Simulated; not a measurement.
# Calculated records

```cif
data_rh
_symmetry_space_group_name_H-M 'Fm-3m'
_symmetry_Int_Tables_number 225
_cell_length_a 3.7796
_cell_length_b 3.7796
_cell_length_c 3.7796
_cell_angle_alpha 90.000
_cell_angle_beta 90.000
_cell_angle_gamma 90.000
_cell_volume 53.99
loop_
_atom_site_label
_atom_site_type_symbol
_atom_site_symmetry_multiplicity
_atom_site_Wyckoff_symbol
_atom_site_fract_x
_atom_site_fract_y
_atom_site_fract_z
_atom_site_occupancy
Rh1 Rh 4 a 0.00000 0.00000 0.00000 1
_calc_subject 'Quasi-harmonic thermodynamics of Rh (Rhodium, Fm-3m)'
_calc_method 'DFT PBEsol, scalar-relativistic, plane waves, PAW'
_calc_program 'unnamed code'
_calc_settings_of_one_run 'cutoff 487.2 eV, 20×20×20 k-mesh, Methfessel-Paxton occupations, smearing width 0.2 eV, search for lower states off, highest temperature 1200 K, menu sort converge, 4×4×4 q-mesh, PAW set soft 2'
_calc_cost '8 runs, 47 min in all on 4 threads of Arm Neoverse V1, shared host (the runs of this entry)'
_calc_notes 'The database entry behind the starting cell differs from later determinations by our own check (an axis about 0.2 % short against later determinations). The program’s warnings: thermal expansion settings. C_P at room temperature is 99 % of the classical 3R an atom. In this metal the study includes the electrons’ free energy, which adds a term that grows with temperature, so the heat capacities need not level off at 3R.'
_calc_settings_of_these_figures 'PBEsol, 487.2 eV, k 20×20×20, q 4×4×4'
_calc_volume_expansion_coefficient_at_298_k '24.24 1e-6/K'
_calc_c_p_at_298_k '24.72 J/mol-atom/K'
_calc_entropy_at_298_k '31.54 J/mol-atom/K'
_calc_isothermal_bulk_modulus_at_298_k '283.1 GPa'
_calc_grueneisen_parameter_at_298_k '2.312'
_calc_volume_at_298_k '13.61 Å³/atom'
_calc_principal_linear_expansion_coefficients_at_298_k '8.081, 8.081, 8.081 1e-6/K'
```

[Logs are printed without paths, hosts, clocks, repeated set-up lines and the standing remarks that a program may print on its own settings, such as how far it seeks lower states.]

[Hosts, paths, dates, database ids (printed as entryN), source tags and the programs' standing remarks are cut or masked in the printed files.]

[A step with changed settings may run another functional than the one named; its input shows which.]
